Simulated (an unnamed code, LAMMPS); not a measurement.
# Settings and their price: aqueous NH4+ and HSO4-, 4.9 mol of salt per kg of water at 330 K (179 atoms)

Density of this cell: 1.23 g/cm³. The cell holds 179 atoms: 61 O, 4 S, 110 H and 4 N. Cell: a = 11.956 Å, b = 11.956 Å, c = 11.956 Å, α = 90.0°, β = 90.0°, γ = 90.0°. 45 H2O, 4 NH4+, 4 HSO4- placed at random, at 1.24 g/cm³; overlaps pushed apart, then 10 ps at 420 K with MMFF94 bonds, angles, torsions, charges and radii (Halgren, J. Comput. Chem. 17, 490 (1996)) in harmonic and 12-6 forms; SPC/E water (Berendsen, Grigera and Straatsma, J. Phys. Chem. 91, 6269 (1987)). Snapshot after 20 ps at 330 K and fixed volume.

Geometry: as in the input.

Reference run: Kohn-Sham DFT, PBE+D4, PAW (set soft_2), plane waves (unnamed code), cutoff 420 eV, Γ point, gaussian smearing of 0.05 eV.

```
r.m.s. force component                           : 0.8213 eV/Å
pressure                                         : 0.5244 GPa
gap (highest filled to lowest empty level) : 4.049 eV
SCF cycles                                       : 9
time                                             : 21 s on 8 threads of Arm Neoverse V1, shared host
```

**Question.** The same geometry is run again with each of these changes. How far do the results move, and how long does each run take?
- dispersion D3(BJ)
- support functions low
- spin polarised
- support functions high
- functional PBE0+D4
- scf.occupations.method = "cold" and scf.occupations.width = 0.025

Each row is set against the plane-wave reference (Kohn-Sham DFT, PBE+D4, PAW (set soft_2), plane waves; r.m.s. force component 0.821 eV/Å). Energies are set beside the reference only for runs with its functional, potentials and electron count. Times are for 8 threads of Arm Neoverse V1, shared host. The reference's time includes ELF and grids, which some other runs skip.

```
                                                              run  Δ force, r.m.s. (meV/Å)  share of r.m.s. force (%)  Δ energy (meV/atom)  Δ pressure (GPa)  Δ gap (eV)  cycles     time  host memory (GiB)
                                                        reference                        -                          -                    -                 -           -       9     21 s                2.3
                                                dispersion D3(BJ)                     8.10                      0.987                    -           -0.0239           0       9     18 s                2.3
                                            support functions low                     11.8                       1.44                -5.86           -0.0757     -5.0e-4      11     90 s                3.7
                                                 spin polarised §                    0.018                     0.0023                    0           -1.0e-4           0      12     24 s                2.7
                                           support functions high                     11.6                       1.41                -5.90           -0.0768       0.001      19  5.9 min                 10
                                               functional PBE0+D4                      382                       46.6                    -             -2.98        2.65      17  4.5 min                5.8
scf.occupations.method = "cold" and scf.occupations.width = 0.025                    0.001                     1.0e-4                    0                 0           0       9     19 s                2.3
```

§ No starting moments were typed, so this run doesn't test for magnetism.

Scf.occupations.method = "cold" and scf.occupations.width = 0.025 had no effect here: forces stay within 0.002 meV/Å and the energy within 0.002 meV/atom. Among the changes of functional, dispersion, potentials or spin set against this reference that can be judged, functional PBE0+D4 moves the forces most, by 382 meV/Å r.m.s. (47 %). Left aside here: spin polarised (0.018 meV/Å). Among numerical settings that move the forces the force difference runs from 12 meV/Å (support functions high) to 12 meV/Å (support functions low). At 179 atoms the fastest of the runs at a preset level, support functions low, takes roughly 4.2 times the time of plane waves (whose run also made extra analyses, so the like-for-like ratio is larger), in 11 SCF cycles against 9. Differences between support functions and plane waves include what basis error the plane-wave run still has. The gap changes by +2.65 eV with PBE0 (besides, the parameters of the dispersion term change with the functional). 

[Logs are printed without paths, hosts, clocks, repeated set-up lines and the standing remarks that a program may print on its own settings, such as how far it seeks lower states.]

[Hosts, paths, dates, database ids (printed as entryN), source tags and the programs' standing remarks are cut or masked in the printed files.]

[The MMFF94 radii named for the starting cell were scaled by 0.96; in molecules described by MMFF94, hydrogen bound to N, O or S took a small fixed 12-6 site in their place.]
